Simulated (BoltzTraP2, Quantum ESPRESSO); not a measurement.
# NaCl: band edges, effective masses and transport, part 2 of 4

Aim: where do the bands of NaCl have their extrema, how heavy are electrons and holes, and what Seebeck coefficient follows?

Quantum ESPRESSO 7.5; DFT PBE, scalar-relativistic, plane waves, PseudoDojo norm-conserving pseudopotentials.

So far, gap on the ground-state mesh (eV): step 2 (a first look on a coarse mesh) 5.15.

The database entry behind the starting cell differs from later determinations by our own check (an axis about 0.4 % short against later determinations), so it need not match the best structure at ambient conditions.

**3. Ground state**

The self-consistent density of the unstrained cell, on which its band runs build.

scf.in reads:

```
 &control
    calculation='scf',
    prefix='x',
    outdir='./tmp',
    pseudo_dir='./pseudo',
    tprnfor=.true.,
    tstress=.true.,
 /
 &system
    ibrav=0,
    nat=2,
    ntyp=2,
    ecutwfc=88.0,
    occupations='fixed',
    nbnd=10,
 /
 &electrons
    conv_thr=1.0d-12,
    mixing_beta=0.7,
    electron_maxstep=100,
 /
ATOMIC_SPECIES
 Na     22.9898  Na.upf
 Cl     35.4500  Cl.upf
CELL_PARAMETERS angstrom
     0.000000000    2.810000000    2.810000000
     2.810000000    0.000000000    2.810000000
     2.810000000    2.810000000    0.000000000
ATOMIC_POSITIONS crystal
 Na     0.000000000   0.000000000   0.000000000
 Cl     0.500000000   0.500000000   0.500000000
K_POINTS automatic
 8 8 8 0 0 0
```

Launch:

```console
OMP_NUM_THREADS=1 mpirun -n 8 pw.x -nk 8 -in scf.in > scf.out
```

What it wrote:

```text
[banner, memory and clock lines left out]
Program PWSCF v.7.5

     Message from routine setup:
     using ibrav=0 with symmetry is DISCOURAGED, use correct ibrav instead

     G-vector sticks info

     bravais-lattice index     =            0
     lattice parameter (alat)  =       7.5097  a.u.
     unit-cell volume          =     299.4646 (a.u.)^3
     number of atoms/cell      =            2
     number of atomic types    =            2
     number of electrons       =        16.00
     number of Kohn-Sham states=           10
     kinetic-energy cutoff     =      88.0000  Ry
     charge density cutoff     =     352.0000  Ry
     scf convergence threshold =      1.0E-12
     mixing beta               =       0.7000
     number of iterations used =            8  plain     mixing
     Exchange-correlation= PBE
                           (   1   4   3   4   0   0   0)

     celldm(1)=   7.509658  celldm(2)=   0.000000  celldm(3)=   0.000000
     celldm(4)=   0.000000  celldm(5)=   0.000000  celldm(6)=   0.000000

     crystal axes: (cart. coord. in units of alat)
               a(1) = (   0.000000   0.707107   0.707107 )
               a(2) = (   0.707107   0.000000   0.707107 )
               a(3) = (   0.707107   0.707107   0.000000 )

     reciprocal axes: (cart. coord. in units 2 pi/alat)
               b(1) = ( -0.707107  0.707107  0.707107 )
               b(2) = (  0.707107 -0.707107  0.707107 )
               b(3) = (  0.707107  0.707107 -0.707107 )

     PseudoPot. # 1 for Na read from file:
     ./pseudo/Na.upf
     Pseudo is Norm-conserving, Zval =  9.0
     Using radial grid of 1992 points,  4 beta functions with:
                l(1) =   0
                l(2) =   0
                l(3) =   1
                l(4) =   1

     PseudoPot. # 2 for Cl read from file:
     ./pseudo/Cl.upf
     Pseudo is Norm-conserving + core correction, Zval =  7.0
     Using radial grid of 1028 points,  6 beta functions with:
                l(1) =   0
                l(2) =   0
                l(3) =   1
                l(4) =   1
                l(5) =   2
                l(6) =   2

     atomic species   valence    mass     pseudopotential
     Na                9.00    22.98980     Na( 1.00)
     Cl                7.00    35.45000     Cl( 1.00)

     48 Sym. Ops., with inversion, found

   Cartesian axes

     site n.     atom                  positions (alat units)
         1        Na     tau(   1) = (   0.0000000   0.0000000   0.0000000  )
         2        Cl     tau(   2) = (   0.7071068   0.7071068   0.7071068  )

     number of k points=    29
                       cart. coord. in units 2pi/alat
        k(    1) = (   0.0000000   0.0000000   0.0000000), wk =   0.0039062
        k(    2) = (   0.0883883   0.0883883  -0.0883883), wk =   0.0312500
        k(    3) = (   0.1767767   0.1767767  -0.1767767), wk =   0.0312500
        k(    4) = (   0.2651650   0.2651650  -0.2651650), wk =   0.0312500
        k(    5) = (  -0.3535534  -0.3535534   0.3535534), wk =   0.0156250
        k(    6) = (   0.1767767   0.0000000   0.0000000), wk =   0.0234375
        k(    7) = (   0.2651650   0.0883883  -0.0883883), wk =   0.0937500
        k(    8) = (   0.3535534   0.1767767  -0.1767767), wk =   0.0937500
        k(    9) = (  -0.2651650  -0.4419417   0.4419417), wk =   0.0937500
        k(   10) = (  -0.1767767  -0.3535534   0.3535534), wk =   0.0937500
        k(   11) = (  -0.0883883  -0.2651650   0.2651650), wk =   0.0937500
        k(   12) = (   0.0000000  -0.1767767   0.1767767), wk =   0.0468750
        k(   13) = (   0.3535534   0.0000000   0.0000000), wk =   0.0234375
        k(   14) = (   0.4419417   0.0883883  -0.0883883), wk =   0.0937500
        k(   15) = (  -0.1767767  -0.5303301   0.5303301), wk =   0.0937500
        k(   16) = (  -0.0883883  -0.4419417   0.4419417), wk =   0.0937500
[...]
k(   22) = (   0.3535534   0.1767767   0.0000000), wk =   0.0937500
        k(   23) = (  -0.2651650  -0.4419417   0.6187184), wk =   0.1875000
        k(   24) = (  -0.1767767  -0.3535534   0.5303301), wk =   0.0937500
        k(   25) = (  -0.1767767  -0.5303301   0.7071068), wk =   0.0937500
        k(   26) = (  -0.0883883  -0.4419417   0.6187184), wk =   0.1875000
        k(   27) = (   0.0000000  -0.3535534   0.5303301), wk =   0.0937500
        k(   28) = (  -0.7071068   0.1767767  -0.0000000), wk =   0.0468750
        k(   29) = (  -0.7071068   0.3535534   0.0000000), wk =   0.0234375

     Dense  grid:    33487 G-vectors     FFT dimensions: (  45,  45,  45)

     Initial potential from superposition of free atoms

     starting charge      15.9937, renormalised to      16.0000
     Starting wfcs are    9 randomized atomic wfcs +    1 random wfcs

     per-process dynamical memory:    25.4 Mb

     Self-consistent Calculation

     iteration #  1     ecut=    88.00 Ry     beta= 0.70
     Davidson diagonalization with overlap
     ethr =  1.00E-02,  avg # of iterations =  5.3

     Threshold (ethr) on eigenvalues was too large:
     Diagonalizing with lowered threshold

     Davidson diagonalization with overlap
     ethr =  3.17E-04,  avg # of iterations =  1.8

     total energy              =    -124.47757170 Ry
     estimated scf accuracy    <       0.04952842 Ry

     iteration #  2     ecut=    88.00 Ry     beta= 0.70
     Davidson diagonalization with overlap
     ethr =  3.10E-04,  avg # of iterations =  2.3

     total energy              =    -124.49063778 Ry
     estimated scf accuracy    <       0.00987573 Ry

     iteration #  3     ecut=    88.00 Ry     beta= 0.70
     Davidson diagonalization with overlap
     ethr =  6.17E-05,  avg # of iterations =  2.3

     total energy              =    -124.49258487 Ry
     estimated scf accuracy    <       0.00021694 Ry

     iteration #  4     ecut=    88.00 Ry     beta= 0.70
     Davidson diagonalization with overlap
     ethr =  1.36E-06,  avg # of iterations =  5.4

     total energy              =    -124.49261585 Ry
     estimated scf accuracy    <       0.00000740 Ry

     iteration #  5     ecut=    88.00 Ry     beta= 0.70
     Davidson diagonalization with overlap
     ethr =  4.62E-08,  avg # of iterations =  2.0

     total energy              =    -124.49261736 Ry
     estimated scf accuracy    <       0.00000047 Ry

     iteration #  6     ecut=    88.00 Ry     beta= 0.70
     Davidson diagonalization with overlap
     ethr =  2.91E-09,  avg # of iterations =  2.0

     total energy              =    -124.49261759 Ry
     estimated scf accuracy    <       0.00000009 Ry

     iteration #  7     ecut=    88.00 Ry     beta= 0.70
     Davidson diagonalization with overlap
     ethr =  5.87E-10,  avg # of iterations =  1.9

     total energy              =    -124.49261760 Ry
     estimated scf accuracy    <          7.9E-09 Ry

     iteration #  8     ecut=    88.00 Ry     beta= 0.70
     Davidson diagonalization with overlap
     ethr =  4.96E-11,  avg # of iterations =  2.1

     total energy              =    -124.49261760 Ry
     estimated scf accuracy    <          1.3E-09 Ry

     iteration #  9     ecut=    88.00 Ry     beta= 0.70
     Davidson diagonalization with overlap
     ethr =  8.25E-12,  avg # of iterations =  2.0

     total energy              =    -124.49261760 Ry
     estimated scf accuracy    <          7.0E-11 Ry

     iteration # 10     ecut=    88.00 Ry     beta= 0.70
     Davidson diagonalization with overlap
     ethr =  4.40E-13,  avg # of iterations =  2.1

     total energy              =    -124.49261760 Ry
     estimated scf accuracy    <          8.3E-12 Ry

     iteration # 11     ecut=    88.00 Ry     beta= 0.70
     Davidson diagonalization with overlap
     ethr =  1.00E-13,  avg # of iterations =  2.0

     End of self-consistent calculation

          k = 0.0000 0.0000 0.0000 (  4279 PWs)   bands (ev):

   -47.7594 -19.6838 -19.6838 -19.6838 -11.5394   1.1411   1.1411   1.1411
     6.2909  12.2030

          k = 0.0884 0.0884-0.0884 (  4171 PWs)   bands (ev):

   -47.7593 -19.6883 -19.6841 -19.6841 -11.4915   0.7675   1.0998   1.0998
     6.7906  11.6826

          k = 0.1768 0.1768-0.1768 (  4191 PWs)   bands (ev):

   -47.7590 -19.6992 -19.6849 -19.6849 -11.3724   0.0296   1.0032   1.0032
     7.7658  11.1509

          k = 0.2652 0.2652-0.2652 (  4176 PWs)   bands (ev):

   -47.7587 -19.7099 -19.6857 -19.6857 -11.2482  -0.5806   0.9109   0.9109
     8.3323  11.4410

          k =-0.3536-0.3536 0.3536 (  4164 PWs)   bands (ev):

   -47.7586 -19.7143 -19.6860 -19.6860 -11.1952  -0.8104   0.8737   0.8737
     8.4215  11.8586

          k = 0.1768 0.0000 0.0000 (  4172 PWs)   bands (ev):

   -47.7593 -19.6881 -19.6850 -19.6850 -11.4767   0.7453   1.0422   1.0422
     6.9544  11.3982

          k = 0.2652 0.0884-0.0884 (  4164 PWs)   bands (ev):

   -47.7590 -19.6958 -19.6862 -19.6857 -11.3844   0.2085   0.9364   0.9462
     7.7952  10.8508

          k = 0.3536 0.1768-0.1768 (  4188 PWs)   bands (ev):

   -47.7587 -19.7057 -19.6870 -19.6868 -11.2646  -0.3742   0.8056   0.8462
     8.5785  10.9085

          k =-0.2652-0.4419 0.4419 (  4180 PWs)   bands (ev):

   -47.7586 -19.7117 -19.6881 -19.6869 -11.1884  -0.6922   0.6859   0.8207
     8.8075  11.2982

          k =-0.1768-0.3536 0.3536 (  4176 PWs)   bands (ev):

   -47.7586 -19.7104 -19.6888 -19.6860 -11.2047  -0.6216   0.6561   0.8727
     8.8031  11.3637

          k =-0.0884-0.2652 0.2652 (  4176 PWs)   bands (ev):

   -47.7588 -19.7028 -19.6882 -19.6848 -11.3027  -0.1977   0.7424   0.9754
     8.4044  10.9330

          k = 0.0000-0.1768 0.1768 (  4157 PWs)   bands (ev):

   -47.7591 -19.6936 -19.6864 -19.6841 -11.4209   0.3760   0.9267   1.0711
     7.4654  11.1758

          k = 0.3536 0.0000 0.0000 (  4168 PWs)   bands (ev):

   -47.7589 -19.6966 -19.6880 -19.6880 -11.3321   0.0623   0.8193   0.8193
     8.2714  10.2390

          k = 0.4419 0.0884-0.0884 (  4156 PWs)   bands (ev):

   -47.7586 -19.7020 -19.6897 -19.6892 -11.2441  -0.2631   0.6413   0.7226
     8.9145  10.0076

          k =-0.1768-0.5303 0.5303 (  4178 PWs)   bands (ev):

   -47.7585 -19.7060 -19.6926 -19.6891 -11.1716  -0.4513   0.3645   0.6980
     9.3247  10.4254

          k =-0.0884-0.4419 0.4419 (  4179 PWs)   bands (ev):

   -47.7584 -19.7063 -19.6949 -19.6878 -11.1590  -0.4267   0.1810   0.7578
     9.6190  10.6489

          k = 0.0000-0.3536 0.3536 (  4163 PWs)   bands (ev):

[...]
k = 0.5303-0.0000 0.0000 (  4148 PWs)   bands (ev):

[...]
k =-0.0884-0.6187 0.6187 (  4174 PWs)   bands (ev):

[...]
k = 0.0000-0.5303 0.5303 (  4179 PWs)   bands (ev):

[...]
k =-0.7071 0.0000 0.0000 (  4184 PWs)   bands (ev):

[...]
k = 0.3536 0.1768 0.0000 (  4175 PWs)   bands (ev):

   -47.7588 -19.7007 -19.6895 -19.6862 -11.2944  -0.1207   0.6686   0.8861
     8.6281  10.4854

          k =-0.2652-0.4419 0.6187 (  4171 PWs)   bands (ev):

   -47.7586 -19.7060 -19.6917 -19.6875 -11.2017  -0.4151   0.4456   0.7774
     9.3394  10.7241

          k =-0.1768-0.3536 0.5303 (  4184 PWs)   bands (ev):

   -47.7585 -19.7083 -19.6922 -19.6883 -11.1625  -0.5337   0.3668   0.7235
     9.4833  10.6954

          k =-0.1768-0.5303 0.7071 (  4170 PWs)   bands (ev):

   -47.7585 -19.7035 -19.6927 -19.6905 -11.1806  -0.3735   0.4346   0.6032
     9.3453   9.8968

          k =-0.0884-0.4419 0.6187 (  4172 PWs)   bands (ev):

   -47.7584 -19.7028 -19.6963 -19.6912 -11.1415  -0.3050   0.1228   0.5488
     9.7361  10.3180

          k = 0.0000-0.3536 0.5303 (  4183 PWs)   bands (ev):

   -47.7584 -19.7032 -19.6969 -19.6895 -11.1504  -0.2672   0.0479   0.6384
    10.2007  10.3552

          k =-0.7071 0.1768-0.0000 (  4176 PWs)   bands (ev):

   -47.7583 -19.7029 -19.6940 -19.6933 -11.1377  -0.4126   0.3436   0.4551
     9.2099   9.6822

          k =-0.7071 0.3536 0.0000 (  4188 PWs)   bands (ev):

   -47.7583 -19.6984 -19.6984 -19.6944 -11.1290  -0.0637  -0.0637   0.3772
     9.9862  10.8479

     highest occupied, lowest unoccupied level (ev):     1.1411    6.2909

!    total energy              =    -124.49261760 Ry
     estimated scf accuracy    <          4.5E-14 Ry

     The total energy is the sum of the following terms:
     one-electron contribution =     -73.86443826 Ry
     hartree contribution      =      41.26411908 Ry
     xc contribution           =     -22.84141300 Ry
     ewald contribution        =     -69.05088543 Ry

     convergence has been achieved in  11 iterations

     Forces acting on atoms (cartesian axes, Ry/au):

     atom    1 type  1   force =     0.00000000    0.00000000   -0.00000000
     atom    2 type  2   force =     0.00000000   -0.00000000    0.00000000

     Total force =     0.000000     Total SCF correction =     0.000000

     Computing stress (Cartesian axis) and pressure

          total   stress  (Ry/bohr**3)                   (kbar)     P=       10.70
   0.00007276  -0.00000000  -0.00000000           10.70       -0.00       -0.00
  -0.00000000   0.00007276  -0.00000000           -0.00       10.70       -0.00
  -0.00000000  -0.00000000   0.00007276           -0.00       -0.00       10.70

     XML data file, charge density, pseudopotentials, collected wavefunctions
```

It took 4.2 s on 8 MPI ranks of Arm Neoverse V2, shared host; peak memory 0.08 GiB.

This step gave:

```yaml
free_energy: -1693.8084 eV
pressure: 1.070 GPa
gap_on_the_ground_state_mesh: 5.150 eV
```

At this level the gap is 5.15 eV on the k-mesh of the self-consistent run, which can miss the band edges.

[end of part 2 of 4]

[Launcher and loader lines and one remark on files are left out of these logs.]

[Logs are printed without paths, hosts, clocks, repeated set-up lines and the standing remarks that a program may print on its own settings, such as how far it seeks lower states.]

[Hosts, paths, dates, database ids (printed as entryN), source tags and the programs' standing remarks are cut or masked in the printed files.]
